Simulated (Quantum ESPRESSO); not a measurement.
# InP (F-43m): modes at Γ and the response to a field

Which modes does InP (F-43m) have at the zone centre?

Main program and level: Quantum ESPRESSO 7.5; DFT LDA, scalar-relativistic, plane waves, PseudoDojo norm-conserving pseudopotentials.

The experiments to compare with:

“Effect of the Indentation Load on the Raman Spectra of the InP Crystal” (2022, pmc:9331096) reports for InP, zinc blende (B3), by confocal micro-Raman, 532 nm (undoped (001) wafer, vertical gradient freeze, not indented): Raman mode (TO) 306.9 ± 0.3 cm⁻¹ [TO mode is forbidden in backscattering from a (001) surface, so the line is weak].

The database entry behind the starting cell differs from later determinations by our own check (0.1 to 0.3 % short, probably kX units), so it need not match the best structure at ambient conditions.

## 1. Starting point

It takes space group F-43m (No. 216, cubic). The conventional cell has a = 5.861 Å, b = 5.861 Å, c = 5.861 Å, α = 90.00°, β = 90.00°, γ = 90.00°. Nearest to In lie 4 P at 2.54 Å. Nearest to P lie 4 In at 2.54 Å. Farther neighbours are not listed.

As a file:

```cif
data_structure
_symmetry_space_group_name_H-M 'P 1'
_symmetry_Int_Tables_number 1
_cell_length_a 4.1444
_cell_length_b 4.1444
_cell_length_c 4.1444
_cell_angle_alpha 60.000
_cell_angle_beta 60.000
_cell_angle_gamma 60.000
_cell_volume 50.33
loop_
_atom_site_label
_atom_site_type_symbol
_atom_site_fract_x
_atom_site_fract_y
_atom_site_fract_z
_atom_site_occupancy
In1 In 0.00000 0.00000 0.00000 1
P2 P 0.25000 0.25000 0.25000 1
```

## 2. A probe with smearing

A cheap run with smearing and empty bands tells whether the crystal has a gap, which decides between fixed occupations and smearing later on.

probe.in reads:

```
&CONTROL
  calculation = 'scf'
  prefix      = 'x'
  outdir      = './tmp'
  pseudo_dir  = './pseudo'
  tprnfor     = .true.
  tstress     = .true.
  verbosity   = 'high'
/
&SYSTEM
  ibrav       = 2
  celldm(1)   = 11.07568482
  nat         = 2
  ntyp        = 2
  ecutwfc     = 77.0
  occupations = 'smearing'
  smearing    = 'gaussian'
  degauss     = 0.01
/
&ELECTRONS
  conv_thr         = 1.0d-07
  mixing_beta      = 0.7
  electron_maxstep = 100
/
ATOMIC_SPECIES
 In    114.8180  In.upf
 P      30.9738  P.upf
ATOMIC_POSITIONS crystal
 In     0.000000000   0.000000000   0.000000000
 P      0.250000000   0.250000000   0.250000000
K_POINTS automatic
 6 6 6 0 0 0
```

Started as:

```bash
$ OMP_NUM_THREADS=1 mpirun -n 4 pw.x -nk 4 -in probe.in > probe.out
```

What it wrote:

```text
[banners, grids, parts of the stress and lines that vanish by symmetry left out]
Program PWSCF v.7.5
     bravais-lattice index     =            2
     lattice parameter (alat)  =      11.0757  a.u.
[...]
kinetic-energy cutoff     =      77.0000  Ry
     charge density cutoff     =     308.0000  Ry
     scf convergence threshold =      1.0E-07
[...]
Exchange-correlation= SLA  PW   NOGX NOGC
                           (   1   4   0   0   0   0   0)
[...]
24 Sym. Ops. (no inversion) found
[...]
(     0          1          0      )
                  (     0          0          1      )
[...]
(  0.0000000  1.0000000  0.0000000 )
                  (  0.0000000  0.0000000  1.0000000 )
[...]
(     1          0         -1      )
                  (     0          0         -1      )
[...]
(  0.0000000  1.0000000  0.0000000 )
[...]
(    -1          0          1      )
                  (    -1          0          0      )
[...]
(  0.0000000  0.0000000  1.0000000 )
                  (  0.0000000 -1.0000000  0.0000000 )
[...]
number of k points=    16  Gaussian smearing, width (Ry)=  0.0100
[...]
End of self-consistent calculation
[...]
the Fermi energy is     7.1494 ev
!    total energy              =    -146.43744945 Ry
[...]
convergence has been achieved in   6 iterations
[...]
atom    1 type  1   force =     0.00000000    0.00000000   -0.00000000
     atom    2 type  2   force =    -0.00000000    0.00000000    0.00000000
[...]
Total force =     0.000000     Total SCF correction =     0.000000
[...]
total   stress  (Ry/bohr**3)                   (kbar)     P=      -13.92
[...]
XML data file, charge density, pseudopotentials, collected wavefunctions

   JOB DONE.
```

The job ended after 3.8 s (4 MPI ranks of Arm Neoverse V1, shared host).

Numbers from this step:

```yaml
volume_per_atom: 25.17 Å³
pressure: -1.392 GPa
gap_on_the_k_mesh: 0.4829 eV
```

A gap of 0.48 eV opens on this mesh, so the crystal is taken as an insulator; the start stands at -1.4 GPa.

## 3. Relaxing the cell and atoms

The relaxation runs at a cutoff a fifth above that of the response, since stress converges more slowly with the basis than frequencies do. Forces and stress are brought to rest with tight thresholds.

relax.in reads:

```
&CONTROL
  calculation   = 'vc-relax'
  prefix        = 'x'
  outdir        = './tmp'
  pseudo_dir    = './pseudo'
  tprnfor       = .true.
  tstress       = .true.
  forc_conv_thr = 2.0d-05
  etot_conv_thr = 1.0d-07
  nstep         = 40
/
&SYSTEM
  ibrav       = 2
  celldm(1)   = 11.07568482
  nat         = 2
  ntyp        = 2
  ecutwfc     = 92
  occupations = 'fixed'
  nbnd        = 11
/
&ELECTRONS
  conv_thr         = 1.0d-11
  mixing_beta      = 0.7
  electron_maxstep = 100
/
&IONS
/
&CELL
  press_conv_thr = 0.2
/
ATOMIC_SPECIES
 In    114.8180  In.upf
 P      30.9738  P.upf
ATOMIC_POSITIONS crystal
 In     0.000000000   0.000000000   0.000000000
 P      0.250000000   0.250000000   0.250000000
K_POINTS automatic
 10 10 10 0 0 0
```

Started as:

```bash
$ OMP_NUM_THREADS=1 mpirun -n 4 pw.x -nk 4 -in relax.in > relax.out
```

What it wrote:

```text
[banners, grids, parts of the stress and lines that vanish by symmetry left out]
[banner, memory and clock lines left out]
Program PWSCF v.7.5

[...]
kinetic-energy cutoff     =      92.0000  Ry
     charge density cutoff     =     368.0000  Ry
     scf convergence threshold =      1.0E-11
[...]
energy convergence thresh.=      1.0E-07
     force convergence thresh. =      2.0E-05
     press convergence thresh. =      2.0E-01
     Exchange-correlation= SLA  PW   NOGX NOGC
                           (   1   4   0   0   0   0   0)
[...]
24 Sym. Ops. (no inversion) found
[...]
number of k points=    47
[...]
End of self-consistent calculation
[...]
highest occupied, lowest unoccupied level (ev):     6.8814    7.3682
!    total energy              =    -146.43855060 Ry
[...]
convergence has been achieved in  11 iterations
[...]
atom    1 type  1   force =     0.00000000    0.00000000    0.00000000
     atom    2 type  2   force =     0.00000000    0.00000000    0.00000000
     Total force =     0.000000     Total SCF correction =     0.000000
[...]
total   stress  (Ry/bohr**3)                   (kbar)     P=      -13.42
[...]
number of bfgs steps    =   0
[...]
CELL_PARAMETERS (alat= 11.07568482)
[...]
ATOMIC_POSITIONS (crystal)
In              -0.0000000000        0.0000000000       -0.0000000000
P                0.2500000000        0.2500000000        0.2500000000
[...]
New effective cutoffs (rho, wfc):  368.56   92.42
[...]
End of self-consistent calculation
[...]
highest occupied, lowest unoccupied level (ev):     6.9697    7.4940
!    total energy              =    -146.43872661 Ry
[...]
convergence has been achieved in   5 iterations
[...]
atom    1 type  1   force =     0.00000000    0.00000000    0.00000000
     atom    2 type  2   force =     0.00000000    0.00000000   -0.00000000
     Total force =     0.000000     Total SCF correction =     0.000000
[...]
total   stress  (Ry/bohr**3)                   (kbar)     P=       -8.89
[...]
number of bfgs steps    =   1
[...]
CELL_PARAMETERS (alat= 11.07568482)
[...]
ATOMIC_POSITIONS (crystal)
In               0.0000000000        0.0000000000       -0.0000000000
P                0.2500000000        0.2500000000        0.2500000000
[...]
New effective cutoffs (rho, wfc):  371.10   93.06
[...]
End of self-consistent calculation
[...]
highest occupied, lowest unoccupied level (ev):     7.1038    7.6845
!    total energy              =    -146.43885330 Ry
[...]
convergence has been achieved in   8 iterations
[...]
atom    1 type  1   force =    -0.00000000   -0.00000000    0.00000000
     atom    2 type  2   force =    -0.00000000    0.00000000   -0.00000000
     Total force =     0.000000     Total SCF correction =     0.000000
[...]
total   stress  (Ry/bohr**3)                   (kbar)     P=       -1.82
[...]
number of bfgs steps    =   2
[...]
CELL_PARAMETERS (alat= 11.07568482)
[...]
ATOMIC_POSITIONS (crystal)
[...]
New effective cutoffs (rho, wfc):  371.75   93.22
[...]
End of self-consistent calculation
[...]
highest occupied, lowest unoccupied level (ev):     7.1382    7.7334
!    total energy              =    -146.43885859 Ry
[...]
convergence has been achieved in   7 iterations
[...]
atom    1 type  1   force =     0.00000000    0.00000000    0.00000000
     atom    2 type  2   force =     0.00000000    0.00000000    0.00000000
     Total force =     0.000000     Total SCF correction =     0.000000
[...]
total   stress  (Ry/bohr**3)                   (kbar)     P=        0.04
[...]
number of bfgs steps    =   3
[...]
small trust_radius: resetting bfgs history
[...]
CELL_PARAMETERS (alat= 11.07568482)
[...]
ATOMIC_POSITIONS (crystal)
[...]
New effective cutoffs (rho, wfc):  371.74   93.22
[...]
End of self-consistent calculation
[...]
highest occupied, lowest unoccupied level (ev):     7.1380    7.7329
!    total energy              =    -146.43885859 Ry
[...]
convergence has been achieved in   3 iterations
[...]
atom    1 type  1   force =     0.00000000   -0.00000000    0.00000000
     atom    2 type  2   force =    -0.00000000    0.00000000   -0.00000000
     Total force =     0.000000     Total SCF correction =     0.000000
[...]
total   stress  (Ry/bohr**3)                   (kbar)     P=        0.03
[...]
bfgs converged in   5 scf cycles and   4 bfgs steps
[...]
End of BFGS Geometry Optimization
     Final enthalpy           =    -146.4388585874 Ry
     File ./tmp/x.bfgs deleted, as requested
[...]
CELL_PARAMETERS (alat= 11.07568482)
[...]
ATOMIC_POSITIONS (crystal)
In               0.0000000000        0.0000000000       -0.0000000000
P                0.2500000000        0.2500000000        0.2500000000
[...]
Final scf calculation at the relaxed structure.
[...]
kinetic-energy cutoff     =      92.0000  Ry
     charge density cutoff     =     368.0000  Ry
     scf convergence threshold =      1.0E-13
[...]
press convergence thresh. =      2.0E-01
     Exchange-correlation= SLA  PW   NOGX NOGC
                           (   1   4   0   0   0   0   0)
[...]
24 Sym. Ops. (no inversion) found
[...]
number of k points=    47
[...]
c_bands:  1 eigenvalues not converged
     c_bands:  1 eigenvalues not converged
     c_bands:  1 eigenvalues not converged
[...]
End of self-consistent calculation
[...]
highest occupied, lowest unoccupied level (ev):     7.1380    7.7329
!    total energy              =    -146.43885703 Ry
[...]
convergence has been achieved in  13 iterations
[...]
atom    1 type  1   force =    -0.00000000   -0.00000000    0.00000000
     atom    2 type  2   force =    -0.00000000    0.00000000    0.00000000
     Total force =     0.000000     Total SCF correction =     0.000000
[...]
total   stress  (Ry/bohr**3)                   (kbar)     P=        0.04
[...]
XML data file, charge density, pseudopotentials, collected wavefunctions
```

It took 65 s on 4 MPI ranks.

Step by step:

| step | energy less that of the first step (eV) | largest force (eV/Å) | pressure (GPa) | volume (Å³) |
| --- | --- | --- | --- | --- |
| 1 | 0.0000 | 0.0000 | -1.34 | 50.33 |
| 2 | -0.0024 | 0.0000 | -0.89 | 49.99 |
| 3 | -0.0041 | 0.0000 | -0.18 | 49.48 |
| 4 | -0.0042 | 0.0000 | 0.00 | 49.35 |
| 5 | -0.0042 | 0.0000 | 0.00 | 49.35 |
| 6 | -0.0042 | 0.0000 | 0.00 | 49.35 |

| conventional cell, symmetrised | before | after | change |
| --- | --- | --- | --- |
| a (Å) | 5.861 | 5.823 | -0.7 % |
| b (Å) | 5.861 | 5.823 | -0.7 % |
| c (Å) | 5.861 | 5.823 | -0.7 % |
| volume (Å³/atom) | 25.17 | 24.67 | -2.0 % |

The relaxed structure:

```
CELL_PARAMETERS angstrom
-2.91127 0.00000 2.91127
0.00000 2.91127 2.91127
-2.91127 2.91127 0.00000
ATOMIC_POSITIONS crystal
In 0.00000 0.00000 0.00000
P 0.25000 0.25000 0.25000
```

The last row of the table of steps is pw.x's closing run on a basis chosen anew for the final cell, so its energy can jump.

Read from the output:

* volume per atom: 24.67 Å³
* pressure: 0.004 GPa
* gap on the k-mesh: 0.5949 eV

The volume changes by -2.0 % from the cell with which this run began.

## 4. Self-consistent run for the response

Perturbation theory inherits every error of the wavefunctions, so the threshold is set near the limit of the arithmetic. With a gap, occupations are fixed, which also allows the response to an electric field.

scf.in reads:

```
&CONTROL
  calculation = 'scf'
  prefix      = 'x'
  outdir      = './tmp'
  pseudo_dir  = './pseudo'
  tprnfor     = .true.
  tstress     = .true.
/
&SYSTEM
  ibrav       = 2
  celldm(1)   = 11.00299942
  nat         = 2
  ntyp        = 2
  ecutwfc     = 77.0
  occupations = 'fixed'
  nbnd        = 11
/
&ELECTRONS
  conv_thr         = 1.0d-12
  mixing_beta      = 0.7
  electron_maxstep = 100
/
ATOMIC_SPECIES
 In    114.8180  In.upf
 P      30.9738  P.upf
ATOMIC_POSITIONS crystal
 In     0.000000000   0.000000000   0.000000000
 P      0.250000000   0.250000000   0.250000000
K_POINTS automatic
 12 12 12 0 0 0
```

Started as:

```bash
$ OMP_NUM_THREADS=1 mpirun -n 4 pw.x -nk 4 -in scf.in > scf.out
```

What it wrote:

```text
[banners, grids, parts of the stress and lines that vanish by symmetry left out]
[banner, memory and clock lines left out]
Program PWSCF v.7.5

[...]
kinetic-energy cutoff     =      77.0000  Ry
     charge density cutoff     =     308.0000  Ry
     scf convergence threshold =      1.0E-12
[...]
Exchange-correlation= SLA  PW   NOGX NOGC
                           (   1   4   0   0   0   0   0)
[...]
24 Sym. Ops. (no inversion) found
[...]
number of k points=    72
[...]
c_bands:  1 eigenvalues not converged
[...]
End of self-consistent calculation
[...]
highest occupied, lowest unoccupied level (ev):     7.1376    7.7328
!    total energy              =    -146.43886520 Ry
[...]
convergence has been achieved in  10 iterations
[...]
atom    1 type  1   force =     0.00000000   -0.00000000    0.00000000
     atom    2 type  2   force =    -0.00000000    0.00000000   -0.00000000
     Total force =     0.000000     Total SCF correction =     0.000000
[...]
total   stress  (Ry/bohr**3)                   (kbar)     P=        0.04
[...]
XML data file, charge density, pseudopotentials, collected wavefunctions
```

Elapsed: 19 s, on 4 MPI ranks; 74 s of CPU time.

Read from the output:

```yaml
gap_on_the_k_mesh: 0.5952 eV
```

The cell stands at 0.004 GPa, close enough for phonons.

(Part 1 of 3 ends here.)

[Host names and launcher messages were left out of these logs when they were recorded.]

[Logs are printed without paths, hosts, clocks, repeated set-up lines and the standing remarks that a program may print on its own settings, such as how far it seeks lower states.]

[Hosts, paths, dates, database ids (printed as entryN), source tags and the programs' standing remarks are cut or masked in the printed files.]
